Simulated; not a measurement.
# Simulated XPS, UPS and emission spectra of CoSi, part 2 of 5

Aim: the valence spectrum of CoSi from He I to hard X-rays, and which orbitals make each feature.

From the literature, measured:
- Band energy, flat band at Gamma, energy below the Fermi level: 5 meV (ARPES; single crystals from earlier work; Literature ARPES value; position relative to Fermi level possibly shifted by internal electron doping or correlation). Quoted in “Chirality locking charge density waves in a chiral crystal”, 2022, pmc:9133074.
- Band energy, middle (nearly flat) spin-1 branch at Gamma, binding energy below Fermi level: 5 meV (ARPES, EDC analysis at 170 eV; single crystal by chemical vapour transport, cleaved along (001); 25 K; Uncertainty as large as the value; from EDCs divided by the Fermi-Dirac function; small spin-orbit splitting not resolved). “Observation of Chiral Fermions with a Large Topological Charge and and Associated Fermi-Arc Surface States in CoSi”, 2018, arxiv:1809.01312.

DFT, PBEsol, plane-wave PAW, default files, scalar-relativistic (the session's first sound run).

So far: Set-up; Self-consistent run, DOS and bands.

The database entry behind the starting cell differs from later determinations by our own check (0.1 to 0.3 % short, probably kX units), so it need not match the best structure at ambient conditions.

## (2) Self-consistent run, DOS and bands (continued)

Shapes are the site's partial DOS without matrix elements, which overweights lines from ligand s bands. Intensity against emission energy less the core level's binding energy, zero at the Fermi level; read off at these points; values in % of the unpolarised maximum:

| emission energy less the core level's binding energy (eV) | Co L-alpha | Si K-beta | Si L2,3 |
| --- | --- | --- | --- |
| -15.00 | 0.231 | 1.34 | 1.77 |
| -14.50 | 0.256 | 1.72 | 2.88 |
| -14.00 | 0.288 | 2.44 | 6.63 |
| -13.50 | 0.332 | 3.86 | 16.4 |
| -13.00 | 0.394 | 6.26 | 29.4 |
| -12.50 | 0.483 | 9.49 | 41.8 |
| -12.00 | 0.612 | 13.3 | 54.3 |
| -11.50 | 0.800 | 17.4 | 69.8 |
| -11.00 | 1.06 | 21.5 | 90.1 |
| -10.58 | 1.29 | 23.5 | 99.0 |
| -10.50 | 1.33 | 23.7 | 98.1 |
| -10.00 | 1.61 | 24.1 | 77.9 |
| -9.50 | 2.16 | 28.9 | 73.9 |
| -9.00 | 2.97 | 35.7 | 96.5 |
| -8.78 | 3.29 | 36.7 | 100.0 |
| -8.50 | 3.61 | 36.2 | 96.4 |
| -8.00 | 4.12 | 34.6 | 82.6 |
| -7.50 | 4.83 | 39.1 | 73.0 |
| -7.00 | 5.66 | 50.5 | 52.1 |
| -6.50 | 7.31 | 67.0 | 32.0 |
| -6.00 | 9.98 | 82.3 | 30.7 |
| -5.50 | 12.9 | 89.3 | 29.5 |
| -5.00 | 17.4 | 95.6 | 31.8 |
| -4.50 | 24.5 | 97.9 | 32.4 |
| -4.00 | 36.6 | 99.1 | 29.1 |
| -3.50 | 57.4 | 100.0 | 28.0 |
| -3.38 | 63.7 | 100.0 | 28.2 |
| -3.00 | 83.2 | 98.7 | 27.5 |
| -2.50 | 92.2 | 83.9 | 18.7 |
| -2.00 | 90.7 | 57.3 | 10.4 |
| -1.50 | 98.7 | 37.7 | 8.33 |
| -1.38 | 99.9 | 34.8 | 8.54 |
| -1.00 | 93.9 | 29.9 | 9.62 |
| -0.50 | 69.8 | 27.4 | 9.76 |
| 0.00 | 37.5 | 18.7 | 5.63 |
| 0.50 | 13.4 | 8.12 | 1.10 |
| 1.00 | 5.70 | 4.05 | 0.371 |

Sums over each group's atoms; left-over states aren't shared out by site. Site centres, by row:

| group | element | shell | occupied states | centre of occupied part (eV) | centre up to the window's top (eV) |
| --- | --- | --- | --- | --- | --- |
| Co1 | Co | 4s | 2.14 | -7.759 | 0.1344 |
| Co1 | Co | 3d | 32.61 | -2.337 | -1.473 |
| Si5 | Si | 3s | 4.993 | -8.526 | -4.335 |
| Si5 | Si | 3p | 11.05 | -5.188 | -0.4302 |

Shapes are the site's partial DOS without matrix elements, which overweights lines from ligand s bands. Emission peaks, by row:

| line | energy (eV) | height (%) |
| --- | --- | --- |
| Co L-alpha | -2.55 | 92.45 |
| Co L-alpha | -1.35 | 100 |
| Si K-beta | -8.75 | 36.75 |
| Si K-beta | -3.4 | 100 |
| Si L2,3 | -10.6 | 99.17 |
| Si L2,3 | -8.75 | 100 |
| Si L2,3 | -4.7 | 33.29 |
| Si L2,3 | -3.2 | 28.45 |
| Si L2,3 | -0.7 | 9.989 |

Valence density in the ac plane at fractional y = 0.140, with atoms of Co and Si within 0.2 Å of it. It is the smooth field of the valence electrons, not physical close to the nuclei.

Values in e/Å³, 14 rows by 14 columns, each cell a mean:
```
 0  1  1  1  0  0  0  0  0  0  0  0  0  0
 0  0  0  0  0  0  0  0  0  1  0  0  0  0
 0  0  0  0  0  0  0  0  0  0  0  0  0  0
 0  0  0  0  0  0  0  0  0  0  0  0  0  0
 0  0  0  0  0  0  0  0  0  0  0  0  0  0
 0  0  0  0  0  0  0  0  0  0  0  0  0  0
 0  0  0  0  0  0  0  0  0  0  0  0  0  0
 0  0  0  0  0  0  0  0  0  0  0  0  0  0
 0  0  0  0  0  0  0  0  0  0  0  0  0  0
 1  2  2  1  1  0  0  0  0  0  0  0  0  0
 3  9 13  5  1  0  0  0  0  0  0  0  0  1
 6 27 42 13  2  0  0  0  0  0  0  0  0  1
 4 18 27  9  2  0  0  0  0  0  0  0  0  1
 1  4  6  3  1  0  0  0  0  0  0  0  0  0
```
Columns run along a (4.4 Å), rows up along c (4.4 Å). Atoms in or near the plane, at fractional coordinates: Co at (0.14, 0.14), Si at (0.66, 0.34).

Electrostatic potential energy in the ac plane at fractional y = 0.140, with atoms of Co and Si within 0.2 Å of it. With pseudopotentials it is smooth inside the atoms' cores, unlike the true potential.

Ten even steps from '0' (-46 eV) to '9' (17 eV), each cell a mean:
```
98789999999999
99999999989999
99999999989999
98889999999999
98789999999999
98889999999999
99999998666899
99999986312689
99999984000489
75568984101489
41136986323688
20015898777897
30015999999998
63247999999999
```
Columns run along a (4.4 Å; values clipped at the 3rd and 97th percentile), rows up along c (4.4 Å). Atoms in or near the plane, at fractional coordinates: Co at (0.14, 0.14), Si at (0.66, 0.34).

ELF in the ac plane at fractional y = 0.140, with atoms of Co and Si within 0.2 Å of it. It is the smooth field of the valence electrons, not physical close to the nuclei.

Ten even steps from '0' (0.16) to '9' (0.97), each cell a mean:
```
00000110001232
22222210001233
44443210001233
44554211011222
34554222222211
24564224554211
24554345543321
23333355211332
10001453120353
01100354111452
15730155313541
49971035555520
37951023444310
03410011122220
```
Columns run along a (4.4 Å), rows up along c (4.4 Å). Atoms in or near the plane, at fractional coordinates: Co at (0.14, 0.14), Si at (0.66, 0.34).

Recipe: projected DOS times atomic cross section and asymmetry factor (unpolarised light, 90° from the beam), occupied states only, Fermi edge at 20 K, a Lorentzian width of 0.1 eV growing by 0.03 eV per eV of binding energy, and a resolution of 0.1 eV. Curves are cut 10 eV under the photon energy, above any shell that the free atom's threshold puts out of reach, or at the lower edge of the window: 11.2 eV at 21.2 eV, 15.2 eV at 150 eV, 15.2 eV at 1486.7 eV, 15.2 eV at 5414.7 eV and 15.2 eV at 5950 eV. A star in tables and legends marks shells that hold the states left over by the projection (2.1 % of the filled ones), a stand-in for orbitals that the files don't project on. Matrix elements of the solid and inelastic losses aren't modelled, nor non-dipole terms, which matter above 3 keV.

How the area divides among the shells (%):

| shell | 21.2 eV | 150 eV | 1486.7 eV | 5414.7 eV | 5950 eV |
| --- | --- | --- | --- | --- | --- |
| Co 4s | 0.4 | 0.3 | 4.0 | 19.3 | 20.9 |
| Co 3d | 88.0 | 95.0 | 76.2 | 32.8 | 29.5 |
| Si 3s | 3.2 | 1.7 | 14.7 | 43.4 | 45.3 |
| Si 3p | 7.6 | 3.0 | 4.5 | 3.6 | 3.4 |

Cross sections used, in Mb an electron:

| shell | 21.2 eV | 150 eV | 1486.7 eV | 5414.7 eV | 5950 eV |
| --- | --- | --- | --- | --- | --- |
| Co 4s | 0.043 | 0.015 | 3.4e-4 | 2.2e-5 | 1.8e-5 |
| Co 3d | 0.70 | 0.42 | 5.2e-4 | 3.3e-6 | 2.2e-6 |
| Si 3s | 0.13 | 0.041 | 5.3e-4 | 2.1e-5 | 1.6e-5 |
| Si 3p | 0.15 | 0.034 | 8.8e-5 | 1.1e-6 | 7.5e-7 |

At this lattice the functional leaves a pressure of -7.2 GPa, which narrows the bands against the functional's own equilibrium. The starting moments died away, so the state found is non-magnetic. At the Fermi level the DOS is 0.69 states/eV a cell, and on the broadened curves Co 3d holds 84 % of the total there.

## (3) With LDA

This step: DFT, LDA, plane-wave PAW, default files, scalar-relativistic.

The run is repeated with LDA on the same cell, to see how much the levels hang on the functional.

Input file input.yaml:

```yaml
crystal:
  lattice:
    - [4.438, 0.0, 0.0]
    - [0.0, 4.438, 0.0]
    - [0.0, 0.0, 4.438]
  atoms:
    - { symbol: Co, position: [0.86, 0.64, 0.36], spin: 2.0 }
    - { symbol: Co, position: [0.64, 0.36, 0.86], spin: 2.0 }
    - { symbol: Co, position: [0.36, 0.86, 0.64], spin: 2.0 }
    - { symbol: Co, position: [0.14, 0.14, 0.14], spin: 2.0 }
    - { symbol: Si, position: [0.157, 0.343, 0.657] }
    - { symbol: Si, position: [0.343, 0.657, 0.157] }
    - { symbol: Si, position: [0.657, 0.157, 0.343] }
    - { symbol: Si, position: [0.843, 0.843, 0.843] }
magnetization:
  spin_polarized: true
kpoints:
  mp_grid: { grid: [8, 8, 8] }
  band_path:
    path:
      - [[0.0, 0.0, 0.0], [0.0, 0.5, 0.0], [0.5, 0.5, 0.0], [0.0, 0.0, 0.0], [0.5, 0.5, 0.5], [0.0, 0.5, 0.0]]
      - [[0.5, 0.5, 0.5], [0.5, 0.5, 0.0], [0.5, 0.0, 0.0]]
    npoints: 12
scf:
  occupations: { method: fermi_dirac, width: 0.05 }
  n_extra_bands: 20
hamiltonian:
  xc: lda
  pseudopotentials: { kind: paw }
output:
  forces: true
  stress: true
  dos:
    projected: true
    de: 0.05
    e_range: [-28, 12]
    nscf_kmesh: { grid: [12, 12, 12] }
  fatbands: true
```

Started as:

```
$ dft run input.yaml --threads 4 --pin off --max-ram 8192MiB --backend cpu --events-out ev --progress --plain --runs-dir out
```

Numbers of over 12 decimals in the logs are rounded to 6 here.

Log:

```text
[...]
Crystal: 8 atoms, lattice volume = 87.410 Å³
Basis set: ecut = 420 eV, 1743 PW (Γ)
Bands: 62, of which v1, the nominal top of the filled ones, is band 42 counted from 1 (41 counted from 0)
Symmetry: 12 space group operations
[...]
k-points: 45 of 512 (time reversal used)
[...]
Starting moments: Σ|m| = 8 μB on 4 of 8 sites
[...]
SCF iter   1: F=—  HF=-22688.863248 eV  |F-HF|=—  |Δ(HF+E_count)|=         —  Δρ=2.38e-1 (↑2.38e-1 ↓1.30e-1)  dr2=6.95e0  dr2_m=2.65e1  M=0.269 μB ∫|m|=0.722 μB  β_m=0.30  ethr=3.10e-3  ⟨swp⟩=5.9  Hψ=22495  notcnv=0  defer=161
[...]
SCF iter  12: F=-22691.597793 eV  HF=-22691.597793 eV  |F-HF|=5.93e-10  |Δ(HF+E_count)|=  2.98e-10  Δρ=5.59e-7 (↑4.56e-7 ↓5.59e-7)  dr2=6.93e-10  dr2_m=2.47e-12  M=-0.000 μB ∫|m|=0.000 μB  ethr=1.31e-11  ⟨swp⟩=8.2  Hψ=24104  notcnv=0
SCF 1 converged in 12 iterations: F = -22691.597793 eV  dr2 = 6.93e-10
[...]
NSCF: frozen V_eff on 86 k-points
[...]
SCF converged after 12 iterations
Magnetization: -0.0000 μB (42.0000 up, 42.0000 down)
Absolute magnetization: 0.0000 μB (∫|ρ↑−ρ↓|, with the PAW one-centre terms)
[...]
Per-site moments (μB) at R_I (Å): [(-1.9737678995576396e-7, 0.941734), (-1.9737679020117132e-7, 0.941734), (-1.9737678964524022e-7, 0.941734), (-1.9737678964178872e-7, 0.941734), (3.892721060253138e-8, 0.941734), (3.892721073108638e-8, 0.941734), (3.892721084052435e-8, 0.941734), (3.892721088535731e-8, 0.941734)]
Free energy (F): -22691.597793 eV
[...]
Internal energy: -22691.583446 eV  (E = F + TS)
E sigma→0 (E₀):  -22691.590619 eV
Entropy (-TS):   -0.014347 eV (-1.793 meV/atom)
Fermi energy:    16.313434 eV
[...]
--- Forces (eV/Å), atoms counted from 1 ---
  atom   1  Co    -0.08290329     0.08290329    -0.08290329
  atom   2  Co     0.08290329    -0.08290329    -0.08290329
  atom   3  Co    -0.08290329    -0.08290329     0.08290329
  atom   4  Co     0.08290329     0.08290329     0.08290329
  atom   5  Si     0.07357121    -0.07357121     0.07357121
  atom   6  Si    -0.07357121     0.07357121     0.07357121
  atom   7  Si     0.07357121     0.07357121    -0.07357121
  atom   8  Si    -0.07357121    -0.07357121    -0.07357121
  max |Σ_I F_I| component: 1.94e-16 eV/Å
--- Stress (GPa, compression-positive) ---
      -12.722338      -0.000000       0.000000
       -0.000000     -12.722338       0.000000
        0.000000       0.000000     -12.722338
  P = ⅓ Tr σ = -12.7223 GPa (-127.223 kbar)
--- Band table (eV; the first three rows and the last of 90) ---
  k-point 0 ↑: bands = [... 38 lower, 15.5094, 15.5094, 16.2706, 16.2706, 16.2706, 18.7499, 18.7499, 18.7499, ... 16 higher]
  k-point 1 ↑: bands = [... 38 lower, 15.5097, 15.5471, 16.0816, 16.2262, 16.5685, 18.2582, 18.4102, 18.7489, ... 16 higher]
  k-point 2 ↑: bands = [... 38 lower, 15.5177, 15.6278, 15.9550, 16.1001, 17.0255, 17.9135, 17.9473, 18.2045, ... 16 higher]
  k-point 44 ↓: bands = [... 38 lower, 15.0531, 15.0531, 16.0613, 16.0613, 16.0613, 16.0613, 21.5650, 21.5650, ... 16 higher]
```

Wall time 73 s (4 threads of Arm Neoverse V2, shared host); peak memory 0.86 GiB.

This step gave:

- free energy: -22691.5978 eV
- energy at zero smearing: -22691.5906 eV
- smearing term TS: 0.01435 eV
- Fermi energy: 16.31 eV
- pressure: -12.72 GPa
- share of occupied states in no projected shell: 0.0204 of the occupied states in the window
- DOS at the Fermi level: 0.7143 states/eV/cell

The electronic bands at the labelled points (eV, zero at the Fermi level; # counts the bands kept):

| point | up #25 | up #26 | up #27 | up #28 | down #25 | down #26 | down #27 | down #28 |
| --- | --- | --- | --- | --- | --- | --- | --- | --- |
| Γ | -0.04 | -0.04 | -0.04 | 2.44 | -0.04 | -0.04 | -0.04 | 2.44 |
| halfway | -0.36 | -0.21 | 0.71 | 1.60 | -0.36 | -0.21 | 0.71 | 1.60 |
| X | -0.51 | -0.51 | 0.97 | 0.97 | -0.51 | -0.51 | 0.97 | 0.97 |
| halfway | -0.35 | -0.35 | 0.85 | 0.85 | -0.35 | -0.35 | 0.85 | 0.85 |
| M | -0.06 | -0.06 | 0.54 | 0.54 | -0.06 | -0.06 | 0.54 | 0.54 |
| halfway | -0.54 | -0.18 | 0.76 | 1.60 | -0.54 | -0.18 | 0.76 | 1.60 |
| Γ | -0.04 | -0.04 | -0.04 | 2.44 | -0.04 | -0.04 | -0.04 | 2.44 |
| halfway | -0.54 | -0.18 | 0.46 | 1.48 | -0.54 | -0.18 | 0.46 | 1.48 |
| R | -0.25 | -0.25 | -0.25 | -0.25 | -0.25 | -0.25 | -0.25 | -0.25 |
| halfway | -0.39 | -0.39 | 0.68 | 0.68 | -0.39 | -0.39 | 0.68 | 0.68 |
| X | -0.51 | -0.51 | 0.97 | 0.97 | -0.51 | -0.51 | 0.97 | 0.97 |
| jump to R | -0.25 | -0.25 | -0.25 | -0.25 | -0.25 | -0.25 | -0.25 | -0.25 |
| halfway | -0.28 | -0.28 | 0.22 | 0.22 | -0.28 | -0.28 | 0.22 | 0.22 |
| M | -0.06 | -0.06 | 0.54 | 0.54 | -0.06 | -0.06 | 0.54 | 0.54 |
| halfway | -0.41 | -0.41 | 1.13 | 1.13 | -0.41 | -0.41 | 1.13 | 1.13 |
| X1 | -0.51 | -0.51 | 0.97 | 0.97 | -0.51 | -0.51 | 0.97 | 0.97 |

Of the projections kept (Co s, Co d, Si s, Si p, not projected), the largest for each band there; the rest of the weight can lie on other orbitals:

| point | up #25 | up #26 | up #27 | up #28 | down #25 | down #26 | down #27 | down #28 |
| --- | --- | --- | --- | --- | --- | --- | --- | --- |
| Γ | Co d 0.84 | Co d 0.84 | Co d 0.84 | Co d 0.36 | Co d 0.84 | Co d 0.84 | Co d 0.84 | Co d 0.36 |
| X | Co d 0.89 | Co d 0.89 | Co d 0.63 | Co d 0.63 | Co d 0.89 | Co d 0.89 | Co d 0.63 | Co d 0.63 |
| M | Co d 0.75 | Co d 0.75 | Co d 0.72 | Co d 0.72 | Co d 0.75 | Co d 0.75 | Co d 0.72 | Co d 0.72 |
| Γ | Co d 0.84 | Co d 0.84 | Co d 0.84 | Co d 0.36 | Co d 0.84 | Co d 0.84 | Co d 0.84 | Co d 0.36 |
| R | Co d 0.88 | Co d 0.88 | Co d 0.88 | Co d 0.88 | Co d 0.88 | Co d 0.88 | Co d 0.88 | Co d 0.88 |
| X | Co d 0.89 | Co d 0.89 | Co d 0.63 | Co d 0.63 | Co d 0.89 | Co d 0.89 | Co d 0.63 | Co d 0.63 |

This run's widths, added to any smearing of the DOS itself: Gaussian 0.1 eV, Lorentzian 0.2 eV plus 0.05 an eV of depth. The intensity by binding energy, zero at the Fermi level; values in % of the maximum within 13 eV:

| binding energy (eV) | 21.2 eV | 60 eV | 900 eV | 1486.7 eV | 5950 eV |
| --- | --- | --- | --- | --- | --- |
| -1 | 2.40 | 2.38 | 2.42 | 2.42 | 2.42 |
| 0 | 21.4 | 21.3 | 21.4 | 21.2 | 19.0 |
| 1 | 92.7 | 93.2 | 93.0 | 91.2 | 73.8 |
| 2 | 71.4 | 71.0 | 71.3 | 70.4 | 61.1 |
| 3 | 79.7 | 78.4 | 79.9 | 80.3 | 83.7 |
| 4 | 31.8 | 30.1 | 31.7 | 33.1 | 44.3 |
| 5 | 17.1 | 15.3 | 17.3 | 19.3 | 38.0 |
| 6 | 11.5 | 9.88 | 11.9 | 14.1 | 35.8 |
| 7 | 6.54 | 5.50 | 7.92 | 10.6 | 37.0 |
| 8 | 5.32 | 4.42 | 7.45 | 10.9 | 42.5 |
| 9 | 5.05 | 3.96 | 7.65 | 11.9 | 51.7 |
| 10 | 2.97 | 2.29 | 5.27 | 8.66 | 40.8 |
| 11 | 2.18 | 1.94 | 5.24 | 9.06 | 46.7 |
| 12 | - | 1.16 | 3.44 | 6.12 | 34.0 |
| 13 | - | 0.651 | 2.01 | 3.64 | 21.2 |
| 14 | - | 0.290 | 0.676 | 1.13 | 6.00 |
| 15 | - | 0.187 | 0.341 | 0.521 | 2.38 |

Maxima picked by a test of local sharpness, so broad peaks and shoulders can be missing; peaks within 0.45 eV of a curve's cut are left out. Valence peaks, by row:

| photon energy (eV) | binding energy (eV) | height (% of the maximum within 13 eV) | main shell | its share (%) |
| --- | --- | --- | --- | --- |
| 21.2 | 2.75 | 100 | Co 3d | 94.79 |
| 21.2 | 1.3 | 99.47 | Co 3d | 98.56 |
| 21.2 | 0.4 | 70.01 | Co 3d | 97.65 |
| 60 | 2.75 | 98.57 | Co 3d | 97.48 |
| 60 | 1.3 | 100 | Co 3d | 99.37 |
| 60 | 0.4 | 70.1 | Co 3d | 98.85 |
| 900 | 10.5 | 6.023 | Si 3s | 66.67 |
| 900 | 7.2 | 8.416 | Co 3d | 48.67 |
| 900 | 2.75 | 100 | Co 3d | 95.05 |
| 900 | 1.3 | 99.67 | Co 3d | 98.62 |
| 900 | 0.4 | 70.14 | Co 3d | 97.73 |
| 1487 | 10.55 | 10.22 | Si 3s | 73.51 |
| 1487 | 7.25 | 11.61 | Si 3s | 47.86 |
| 1487 | 2.75 | 100 | Co 3d | 92.32 |
| 1487 | 1.3 | 97.63 | Co 3d | 97.8 |
| 1487 | 0.4 | 69.03 | Co 3d | 96.44 |
| 5950 | 10.6 | 50.9 | Si 3s | 76.72 |
| 5950 | 8.9 | 52.47 | Si 3s | 76.45 |
| 5950 | 7.3 | 42.29 | Si 3s | 69.77 |
| 5950 | 5.65 | 36.56 | Si 3s | 36.45 |
| 5950 | 4.75 | 41.25 | Si 3s | 34.9 |
| 5950 | 2.8 | 100 | Co 3d | 66.65 |
| 5950 | 1.3 | 77.95 | Co 3d | 88.96 |
| 5950 | 0.35 | 58.48 | Co 3d | 82.3 |

Spectra as before, but with a recipe of its own (widths, and in some runs the light), which changes peak heights and what is resolved: Gaussian 0.1 eV, Lorentzian 0.2 eV plus 0.05 times the binding energy, unpolarised light, analyser at 54.7°, Fermi edge at 300 K; some photon energies differ too.

The two runs compared:

| quantity | this run | base run | difference |
| --- | --- | --- | --- |
| DOS at the Fermi level (states/eV/cell) | 0.7143 | 0.6927 | 0.0216 |

The starting moments have collapsed: the run ends non-magnetic.

(Part 2 of 5 ends here.)

[Logs are printed without paths, hosts, clocks, repeated set-up lines and the standing remarks that a program may print on its own settings, such as how far it seeks lower states.]

[Hosts, paths, dates, database ids (printed as entryN), source tags and the programs' standing remarks are cut or masked in the printed files.]

[Maps of the electrostatic potential energy from the program leave out the sawtooth potential of an applied field or a dipole correction, so their vacuum need not be flat; work functions include it.]

[Peak lists hold at most the 14 tallest peaks of each spectrum; further lines can be left out.]
